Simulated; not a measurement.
# Angle-resolved view of the (211) face of bcc W (12-atom slab)

Wanted: the bands by layer, the work function or ionisation potential, and valence spectra of the (211) face of bcc W (12-atom slab). Spin–orbit coupling is left out of the bands unless a step names it.

Method: DFT, PBEsol, plane-wave PAW, default files, scalar-relativistic.

### 1. Starting point

The cell holds 12 atoms: 12 W. Cell: a = 5.248 Å, b = 7.076 Å, c = 30.212 Å, α = 90.0°, β = 90.0°, γ = 160.7°. It derives from W. How the cell was made: stoichiometric; both faces alike. Regions: L1, 1 atom (1 W); L2, 1 atom (1 W); L3, 1 atom (1 W); mid, 2 atoms (2 W); rest, 7 atoms (7 W). Vacuum lies along c.

### 2. Relaxing the atoms

The cut or typed positions aren't at rest, and spectra shift with geometry, so the relaxation comes first. 4 atoms are held to stand for the bulk.

Contents of input.yaml:

```yaml
crystal:
  lattice:
    - [5.2480446539, 0.0, 0.0]
    - [-6.6793295595, 2.3372784635, 0.0]
    - [0.0, 0.0, 30.2117721058]
  atoms:
    - { symbol: W, position: [0.083333333, 0.083333333, 0.735202557] }
    - { symbol: W, position: [0.75, 0.25, 0.692438456] }
    - { symbol: W, position: [0.416666667, 0.416666667, 0.649674354] }
    - { symbol: W, position: [0.083333333, 0.583333333, 0.606910253] }
    - { symbol: W, position: [0.75, 0.75, 0.564146152] }
    - { symbol: W, position: [0.416666667, 0.916666667, 0.521382051] }
    - { symbol: W, position: [0.083333333, 0.083333333, 0.478617949] }
    - { symbol: W, position: [0.75, 0.25, 0.435853848] }
    - { symbol: W, position: [0.416666667, 0.416666667, 0.393089747] }
    - { symbol: W, position: [0.083333333, 0.583333333, 0.350325646] }
    - { symbol: W, position: [0.75, 0.75, 0.307561544] }
    - { symbol: W, position: [0.416666667, 0.916666667, 0.264797443] }
kpoints:
  mp_grid: { grid: [18, 18, 1] }
scf:
  occupations: { method: fermi_dirac, width: 0.05 }
  n_extra_bands: 11
hamiltonian:
  xc: pbesol
  pseudopotentials: { kind: paw }
output:
  forces: true
  write_potential: true
  volumetric_format: []
relax:
  f_tol: 0.03
  max_steps: 45
  constraints: [{ sites: [4, 5, 6, 7] }]
```

Launch:

```console
$ dft run input.yaml --threads 4 --pin off --max-ram 12288MiB --backend cpu --events-out ev --progress --plain --runs-dir out
```

Numbers of over 12 decimals in the logs are rounded to 6 here.

What it wrote:

```text
basis.fft_grid_basis auto: the FFT boxes are laid along the combinations [[1, 1, 0], [-2, -1, 0], [0, 0, 1]] of the cell's own vectors, 2.741, 4.476 and 30.212 Å long. The dense box has 20×30×216 points. Along the cell's own vectors, as sized, it would have 36×48×216, 2.88 times as many. basis.fft_grid_basis: typed keeps the cell's own vectors: state it where this run's energies or levels are differenced outside the  [...]
scf.n_extra_bands = 11 over 84 filled bands (N_el = 168.0): the run solves 95 bands
Engine: dft, aarch64-unknown-linux-gnu
Pseudopotentials: kind: paw
Pseudopotential: W, paw, valence charge 14, recommended cutoff 420 eV (normal), W.paw
Functional definition: PBEsol
  exchange = pbesol_x
  correlation = pbesol_c
Crystal: 12 atoms, lattice volume = 370.582 Å³
Basis set: ecut = 420 eV, 7287 PW (Γ), FFT grids on a1+a2, −2a1−a2, a3, exchange–correlation on 40×60×432 points (8 copies of the dense FFT grid, shifted against one another)
Bands: 95, of which v1, the nominal top of the filled ones, is band 84 counted from 1 (83 counted from 0)
Symmetry: 4 space group operations
Space group: P21/m (ITA 11), of the structure as read, at distance tolerance 7.2e-5 Å
k-points: 100 of 324
Non-local potential: W, projectors of the file, l = 0: 3, l = 1: 2, l = 2: 2, l = 3: 1
PAW form: soft (Blöchl's): semilocal exchange-correlation on the pseudo side does not see the compensation charge
PAW frozen core: W, regenerated for the run's functional, and the local potential with it (the file was generated under x = pbe(κ = 0.804, μ = 0.219515), c = pbe(β = 0.066725))
PAW one-centre angular grid: W, 590 points (default); XC on 64 Gauss nodes
Initial density: superposition of atomic densities (neutral atoms: chi_scale 0, normalization atom), corrected by the library's trained network
Initial wavefunctions: pseudopotential atomic-orbital guess
Functional: x = pbesol(κ = 0.804, μ = 0.123457), c = pbesol(β = 0.046)
SCF iter   1: F=—  HF=-123072.500674 eV  |F-HF|=—  |Δ(HF+E_count)|=         —  Δρ=5.00e-3  dr2=4.44e-1  ethr=1.77e-3  ⟨swp⟩=9.4  Hψ=45996  notcnv=0  defer=1
preconditioner: auto → LDOS  [metal: Δε(μ)=0.007 eV  Ē_g=4.331 eV  σ=0.050 eV  W_gap=0.03  n_scr=74 (ndim 8)  ℏωp=16.4 eV  f_vac=0.426  D(μ)=7.15/eV (n_scr^D=38)  β→1.0]
SCF iter   2: F=—  HF=-123072.489838 eV  |F-HF|=—  |Δ(HF+E_count)|=   1.08e-2  Δρ=2.75e-3  dr2=1.80e-1  ethr=2.64e-4  ⟨swp⟩=3.5  Hψ=15735  notcnv=0  defer=63
SCF iter   3: F=—  HF=-123072.478427 eV  |F-HF|=—  |Δ(HF+E_count)|=   1.14e-2  Δρ=4.59e-4  dr2=2.75e-3  ethr=1.07e-4  ⟨swp⟩=2.1  Hψ=12969  notcnv=0  defer=62
SCF iter   4: F=—  HF=-123072.478315 eV  |F-HF|=—  |Δ(HF+E_count)|=   1.13e-4  Δρ=1.75e-4  dr2=3.60e-4  ethr=1.64e-6  ⟨swp⟩=3.0  Hψ=15053  notcnv=0  defer=61
SCF iter   5: F=—  HF=-123072.478326 eV  |F-HF|=—  |Δ(HF+E_count)|=   1.17e-5  Δρ=4.86e-5  dr2=4.23e-5  ethr=2.14e-7  ⟨swp⟩=2.0  Hψ=12710  notcnv=0  defer=61
SCF iter   6: F=-123072.478329 eV  HF=-123072.478330 eV  |F-HF|=1.38e-6  |Δ(HF+E_count)|=   3.76e-6  Δρ=2.03e-5  dr2=3.61e-6  ethr=1.34e-8  ⟨swp⟩=16.4  Hψ=106748  notcnv=0
SCF 1 converged in 6 iterations: F = -123072.478329 eV  dr2 = 3.61e-6
  greatest PAW one-centre occupation: 1.000 electrons in one spin orbital (limit 2), on the W atom at site 10 (counted from 0), in its partial waves of l = 0
relax step   1: F+E_penalty+E_count = -123072.47832885 eV  Δ(F+E_penalty+E_count) = +0.000e0 eV  max|allowed force component| = 2.284e0 eV/Å  Δτ_max = 0.0000 Å  (6 SCF iters, dr2 threshold 2.25e-5 eV, accepted)
Initial density: handed on by an earlier stage of this run
Initial wavefunctions: those handed on with the density
iter 1 solved again at ethr=9.40e-4 eV; its pass at ethr=3.10e-3 eV (dr2=1.58e0 eV) is discarded
SCF iter   1: F=—  HF=-123073.109998 eV  |F-HF|=—  |Δ(HF+E_count)|=         —  Δρ=1.32e-2  dr2=1.74e0  ethr=9.40e-4  ⟨swp⟩=1.7  Hψ=37375  notcnv=0  defer=34
eigensolver tolerance schedule calibrated: the retry pair's looser diagonalisation under-reported the residual by θ = 0.09 (0.18/decade); ethr = c·dr2/N_el runs at the constant in force after the calibration composes with the one it found (an armed cap, an earlier calibration), c = 3.0e-2
preconditioner: auto → LDOS  [metal: Δε(μ)=0.005 eV  Ē_g=4.448 eV  σ=0.050 eV  W_gap=0.02  n_scr=74 (ndim 8)  ℏωp=16.4 eV  f_vac=0.436  D(μ)=6.67/eV (n_scr^D=38)  β→1.0]
SCF iter   2: F=—  HF=-123073.094001 eV  |F-HF|=—  |Δ(HF+E_count)|=   1.60e-2  Δρ=7.96e-3  dr2=1.02e0  ethr=3.14e-4  ⟨swp⟩=5.0  Hψ=23452  notcnv=0  defer=69
SCF iter   3: F=—  HF=-123072.931577 eV  |F-HF|=—  |Δ(HF+E_count)|=   1.62e-1  Δρ=1.72e-3  dr2=2.70e-2  ethr=1.85e-4  ⟨swp⟩=3.8  Hψ=21141  notcnv=0  defer=80
SCF iter   4: F=—  HF=-123072.926865 eV  |F-HF|=—  |Δ(HF+E_count)|=   4.71e-3  Δρ=4.01e-4  dr2=7.17e-4  ethr=4.86e-6  ⟨swp⟩=3.0  Hψ=20462  notcnv=0  defer=84
SCF iter   5: F=—  HF=-123072.927185 eV  |F-HF|=—  |Δ(HF+E_count)|=   3.20e-4  Δρ=1.43e-4  dr2=1.50e-4  ethr=1.29e-7  ⟨swp⟩=3.0  Hψ=20218  notcnv=0  defer=84
SCF iter   6: F=-123072.927215 eV  HF=-123072.927221 eV  |F-HF|=5.78e-6  |Δ(HF+E_count)|=   3.61e-5  Δρ=5.09e-5  dr2=2.10e-5  ethr=1.80e-8  ⟨swp⟩=13.8  Hψ=102746  notcnv=0
SCF 2 converged in 6 iterations: F = -123072.927215 eV  dr2 = 2.10e-5
  greatest PAW one-centre occupation: 1.000 electrons in one spin orbital (limit 2), on the W atom at site 7 (counted from 0), in its partial waves of l = 0
relax step   2: F+E_penalty+E_count = -123072.92721536 eV  Δ(F+E_penalty+E_count) = -4.489e-1 eV  max|allowed force component| = 8.139e-1 eV/Å  Δτ_max = 0.1949 Å  (6 SCF iters, dr2 threshold 1.00e-4 eV, accepted)
iter 1 solved again at ethr=1.51e-3 eV; its pass at ethr=3.10e-3 eV (dr2=2.54e0 eV) is discarded
SCF iter   1: F=—  HF=-123073.094916 eV  |F-HF|=—  |Δ(HF+E_count)|=         —  Δρ=8.73e-3  dr2=2.57e0  ethr=1.51e-3  ⟨swp⟩=1.3  Hψ=31869  notcnv=0  defer=59
preconditioner: auto → LDOS  [metal: Δε(μ)=0.004 eV  Ē_g=4.473 eV  σ=0.050 eV  W_gap=0.02  n_scr=74 (ndim 8)  ℏωp=16.4 eV  f_vac=0.439  D(μ)=7.09/eV (n_scr^D=38)  β→1.0]
SCF iter   2: F=—  HF=-123073.035360 eV  |F-HF|=—  |Δ(HF+E_count)|=   5.96e-2  Δρ=3.96e-3  dr2=3.53e-1  ethr=1.51e-3  ⟨swp⟩=3.1  Hψ=12158  notcnv=0  defer=59
SCF iter   3: F=—  HF=-123073.012054 eV  |F-HF|=—  |Δ(HF+E_count)|=   2.33e-2  Δρ=1.56e-3  dr2=5.41e-2  ethr=2.10e-4  ⟨swp⟩=2.9  Hψ=15642  notcnv=0  defer=90
SCF iter   4: F=—  HF=-123073.007769 eV  |F-HF|=—  |Δ(HF+E_count)|=   4.28e-3  Δρ=2.19e-4  dr2=6.63e-4  ethr=3.22e-5  ⟨swp⟩=2.3  Hψ=13476  notcnv=0  defer=90
SCF iter   5: F=—  HF=-123073.007471 eV  |F-HF|=—  |Δ(HF+E_count)|=   2.99e-4  Δρ=1.21e-4  dr2=2.20e-4  ethr=3.95e-7  ⟨swp⟩=3.0  Hψ=17030  notcnv=0  defer=90
SCF iter   6: F=-123073.007447 eV  HF=-123073.007459 eV  |F-HF|=1.24e-5  |Δ(HF+E_count)|=   1.15e-5  Δρ=3.58e-5  dr2=1.96e-5  ethr=2.46e-8  ⟨swp⟩=14.3  Hψ=102847  notcnv=0
SCF 3 converged in 6 iterations: F = -123073.007447 eV  dr2 = 1.96e-5
relax step   3: F+E_penalty+E_count = -123073.00744678 eV  Δ(F+E_penalty+E_count) = -8.023e-2 eV  max|allowed force component| = 1.861e-1 eV/Å  Δτ_max = 0.0988 Å  (6 SCF iters, dr2 threshold 4.14e-5 eV, accepted)
iter 1 solved again at ethr=1.34e-4 eV; its pass at ethr=3.10e-3 eV (dr2=2.26e-1 eV) is discarded
SCF iter   1: F=—  HF=-123073.029100 eV  |F-HF|=—  |Δ(HF+E_count)|=         —  Δρ=4.01e-3  dr2=2.37e-1  ethr=1.34e-4  ⟨swp⟩=2.3  Hψ=29315  notcnv=0  defer=98
preconditioner: auto → LDOS  [metal: Δε(μ)=0.009 eV  Ē_g=4.435 eV  σ=0.050 eV  W_gap=0.04  n_scr=74 (ndim 8)  ℏωp=16.4 eV  f_vac=0.436  D(μ)=7.09/eV (n_scr^D=38)  β→1.0]
SCF iter   2: F=—  HF=-123073.020871 eV  |F-HF|=—  |Δ(HF+E_count)|=   8.23e-3  Δρ=1.40e-3  dr2=3.44e-2  ethr=1.34e-4  ⟨swp⟩=2.5  Hψ=12534  notcnv=0  defer=98
SCF iter   3: F=—  HF=-123073.018649 eV  |F-HF|=—  |Δ(HF+E_count)|=   2.22e-3  Δρ=6.69e-4  dr2=9.73e-3  ethr=2.05e-5  ⟨swp⟩=2.5  Hψ=13195  notcnv=0  defer=98
SCF iter   4: F=—  HF=-123073.018004 eV  |F-HF|=—  |Δ(HF+E_count)|=   6.45e-4  Δρ=1.16e-4  dr2=1.04e-4  ethr=5.79e-6  ⟨swp⟩=2.5  Hψ=12958  notcnv=0  defer=98
SCF iter   5: F=—  HF=-123073.017919 eV  |F-HF|=—  |Δ(HF+E_count)|=   8.51e-5  Δρ=5.91e-5  dr2=6.13e-5  ethr=6.20e-8  ⟨swp⟩=3.0  Hψ=16566  notcnv=0  defer=98
SCF iter   6: F=—  HF=-123073.017919 eV  |F-HF|=—  |Δ(HF+E_count)|=   7.26e-7  Δρ=1.72e-5  dr2=5.62e-6  ethr=3.65e-8  ⟨swp⟩=2.0  Hψ=11208  notcnv=0  defer=98
SCF iter   7: F=-123073.017918 eV  HF=-123073.017919 eV  |F-HF|=1.61e-7  |Δ(HF+E_count)|=   2.01e-8  Δρ=4.99e-6  dr2=2.76e-7  ethr=1.29e-9  ⟨swp⟩=14.8  Hψ=90679  notcnv=0
SCF 4 converged in 7 iterations: F = -123073.017918 eV  dr2 = 2.76e-7
relax step   4: F+E_penalty+E_count = -123073.01791837 eV  Δ(F+E_penalty+E_count) = -1.047e-2 eV  max|allowed force component| = 1.177e-1 eV/Å  Δτ_max = 0.0497 Å  (7 SCF iters, dr2 threshold 2.16e-6 eV, accepted)
SCF iter   1: F=—  HF=-123073.020695 eV  |F-HF|=—  |Δ(HF+E_count)|=         —  Δρ=7.15e-4  dr2=1.72e-3  ethr=4.90e-5  ⟨swp⟩=2.7  Hψ=16571  notcnv=0  defer=89
preconditioner: auto → LDOS  [metal: Δε(μ)=0.003 eV  Ē_g=4.439 eV  σ=0.050 eV  W_gap=0.02  n_scr=74 (ndim 8)  ℏωp=16.4 eV  f_vac=0.436  D(μ)=7.13/eV (n_scr^D=38)  β→1.0]
SCF iter   2: F=—  HF=-123073.020523 eV  |F-HF|=—  |Δ(HF+E_count)|=   1.71e-4  Δρ=2.17e-4  dr2=3.99e-4  ethr=1.03e-6  ⟨swp⟩=3.5  Hψ=21932  notcnv=0  defer=89
SCF iter   3: F=—  HF=-123073.020463 eV  |F-HF|=—  |Δ(HF+E_count)|=   6.05e-5  Δρ=8.13e-5  dr2=6.97e-5  ethr=2.37e-7  ⟨swp⟩=2.4  Hψ=16703  notcnv=0  defer=89
SCF iter   4: F=—  HF=-123073.020399 eV  |F-HF|=—  |Δ(HF+E_count)|=   6.39e-5  Δρ=1.54e-5  dr2=1.52e-6  ethr=4.15e-8  ⟨swp⟩=3.7  Hψ=19698  notcnv=0  defer=89
SCF iter   5: F=-123073.020399 eV  HF=-123073.020399 eV  |F-HF|=2.64e-8  |Δ(HF+E_count)|=   2.12e-7  Δρ=3.19e-6  dr2=6.24e-8  ethr=5.95e-11  ⟨swp⟩=11.7  Hψ=89366  notcnv=0
SCF 5 converged in 5 iterations: F = -123073.020399 eV  dr2 = 6.24e-8
relax step   5: F+E_penalty+E_count = -123073.02039883 eV  Δ(F+E_penalty+E_count) = -2.480e-3 eV  max|allowed force component| = 1.720e-2 eV/Å  Δτ_max = 0.0114 Å  (5 SCF iters, accepted)
NSCF: frozen V_eff on 100 k-points
the band table was solved once a step of the walk had ended and its energy, with any forces and stress, was formed, with the checks that follow a solve (47459 applications of the Hamiltonian). They found nothing against the state; the energy, forces and stress were not computed again (output.eigenvalues in the input reference)
WARN: The output density's exchange-correlation potential varies sharply where the density is thin. Do not read a vacuum level from v_tot or v_xc, or from such a field of the output density. On a cell that repeats whose density bears no net charge and no dipole along the vacuum's axis use v_es (v_loc + v_h of the components); under efield.dipole_correction with no amplitude use v_es + v_field, which holds any externa [...]
SCF converged after 5 iterations
Free energy (F): -123073.020399 eV
Harris-Foulkes:  -123073.020399 eV  (|F-HF|=2.64e-8)
Internal energy: -123072.962484 eV  (E = F + TS)
E sigma→0 (E₀):  -123072.991441 eV
Entropy (-TS):   -0.057915 eV (-4.826 meV/atom)
Fermi energy:    9.405694 eV
--- Per-component energies (eV) ---
  E_band       = -3174.921170
  E_kinetic    = 5394.708691
  E_local      = -261392.603887  (includes V_loc(G=0)·N_el)
  E_nonlocal   = 43.504109
  E_hartree    = 128580.172732
  E_xc         = -3175.759973
  E_vxc        = -2854.725176  (∫ρ·V_xc dr)
  E_paw        = -101233.563461  (= ΣΔE_a)
  E_vpaw       = -1526.119242  (= ΣTr[D̂ρ^β])
  E_aug_tail   = -0.000750  (compensation charges beyond the density's cutoff)
  E_ewald      = 108707.918550
  E_core_change = 2.661506  (= ΣΔE_core)
  E_smearing   = -0.057915  (= −TS)
  E_closure    = -0.000000  (closes the sum)
  Σ components = -123073.020399   (vs F -123073.020399, Δ=0.00e0)
--- Forces (eV/Å), atoms counted from 1 ---
  atom   1  W     -0.00141269     0.00230692    -0.00186487
  atom   2  W     -0.00233496     0.00381298     0.00542231
  atom   3  W      0.00475531    -0.00776539    -0.00884051
  atom   4  W     -0.00429840     0.00701926     0.01720047
  atom   5  W      0.02725098    -0.04450067    -0.42995636
  atom   6  W     -0.07584748     0.12385842    -0.04305169
  atom   7  W      0.07584748    -0.12385842     0.04305169
  atom   8  W     -0.02725098     0.04450067     0.42995636
  atom   9  W      0.00429840    -0.00701926    -0.01720047
  atom  10  W     -0.00475531     0.00776539     0.00884051
  atom  11  W      0.00233496    -0.00381298    -0.00542231
  atom  12  W      0.00141269    -0.00230692     0.00186487
  max |Σ_I F_I| component: 6.94e-18 eV/Å
--- Band table (eV; the first three rows and the last of 100) ---
  k-point 0: bands = [... 80 lower, 8.2902, 8.4308, 8.5123, 8.6041, 9.0656, 9.2943, 9.7599, 10.5137, ... 7 higher]
  k-point 1: bands = [... 80 lower, 8.2918, 8.4423, 8.5034, 8.6619, 9.0448, 9.1012, 9.7476, 10.0563, ... 7 higher]
  k-point 2: bands = [... 80 lower, 8.2676, 8.2867, 8.5778, 8.7507, 8.8727, 9.1490, 9.5672, 9.6930, ... 7 higher]
  k-point 99: bands = [... 80 lower, 8.7147, 8.7147, 9.5923, 9.5923, 10.7209, 10.7209, 10.7527, 10.7527, ... 7 higher]
--- Relaxed structure (5 steps of the walk, 5 accepted, 0 SCFs on fresh bases) ---
  F+E_penalty+E_count = -123073.02039883 eV   max|allowed force component| = 1.720e-2 eV/Å
  atoms:
    - { symbol: W, position: [0.112150, 0.112150, 0.728686] }
    - { symbol: W, position: [0.757872, 0.257872, 0.692704] }
    - { symbol: W, position: [0.408802, 0.408802, 0.649519] }
    - { symbol: W, position: [0.078114, 0.578114, 0.607196] }
    - { symbol: W, position: [0.75, 0.75, 0.564146] }
    - { symbol: W, position: [0.416667, 0.916667, 0.521382] }
    - { symbol: W, position: [0.083333, 0.083333, 0.478618] }
    - { symbol: W, position: [0.75, 0.25, 0.435854] }
    - { symbol: W, position: [0.421886, 0.421886, 0.392804] }
    - { symbol: W, position: [0.091198, 0.591198, 0.350481] }
    - { symbol: W, position: [0.742128, 0.742128, 0.307296] }
    - { symbol: W, position: [0.387850, 0.887850, 0.271314] }
```

Elapsed: 5 min, on 4 threads of Arm Neoverse V1, shared host; peak memory 2.5 GiB; 20 min of CPU time.

The steps of the relaxation:

```csv
step,energy less that of the first step (eV),largest force component (eV/Å)
1,0.0000,2.2842
2,-0.4489,0.8139
3,-0.5291,0.1861
4,-0.5396,0.1177
5,-0.5421,0.0172
```

Forces are held to the 4 operations that the run works with; a distortion that breaks them can't arise in this run.

The atoms that moved most (Å):

| atom | dx | dy | dz | length |
| --- | --- | --- | --- | --- |
| W1 | -0.041 | 0.067 | -0.197 | 0.212 |
| W12 | 0.041 | -0.067 | 0.197 | 0.212 |
| W11 | 0.011 | -0.018 | -0.008 | 0.023 |
| W2 | -0.011 | 0.018 | 0.008 | 0.023 |
| W3 | 0.011 | -0.018 | -0.005 | 0.022 |
| W10 | -0.011 | 0.018 | 0.005 | 0.022 |
| W9 | -0.007 | 0.012 | -0.009 | 0.017 |
| W4 | 0.007 | -0.012 | 0.009 | 0.017 |

Final coordinates:

```cif
data_structure
_symmetry_space_group_name_H-M 'P 1'
_symmetry_Int_Tables_number 1
_cell_length_a 5.2480
_cell_length_b 7.0765
_cell_length_c 30.2118
_cell_angle_alpha 90.000
_cell_angle_beta 90.000
_cell_angle_gamma 160.714
_cell_volume 370.58
loop_
_atom_site_label
_atom_site_type_symbol
_atom_site_fract_x
_atom_site_fract_y
_atom_site_fract_z
_atom_site_occupancy
W1 W 0.11215 0.11215 0.72869 1
W2 W 0.75787 0.25787 0.69270 1
W3 W 0.40880 0.40880 0.64952 1
W4 W 0.07811 0.57811 0.60720 1
W5 W 0.75000 0.75000 0.56415 1
W6 W 0.41667 0.91667 0.52138 1
W7 W 0.08333 0.08333 0.47862 1
W8 W 0.75000 0.25000 0.43585 1
W9 W 0.42189 0.42189 0.39280 1
W10 W 0.09120 0.59120 0.35048 1
W11 W 0.74213 0.74213 0.30730 1
W12 W 0.38785 0.88785 0.27131 1
```

Numbers from this step:

```
free energy               : -123073.0204 eV
energy at zero smearing   : -123072.9914 eV
smearing term TS          : 0.05791 eV
Fermi energy              : 9.406 eV
symmetry operations       : 4
work function, upper face : 4.414 eV
work function, lower face : 4.414 eV
```

The relaxation ends 45 meV an atom lower, with a largest force component of 0.017 eV/Å on the free atoms.

(Part 1 of 3 ends here.)

[Logs are printed without paths, hosts, clocks, repeated set-up lines and the standing remarks that a program may print on its own settings, such as how far it seeks lower states.]

[Hosts, paths, dates, database ids (printed as entryN), source tags and the programs' standing remarks are cut or masked in the printed files.]

[Maps of the electrostatic potential energy from the program leave out the sawtooth potential of an applied field or a dipole correction, so their vacuum need not be flat; work functions include it.]
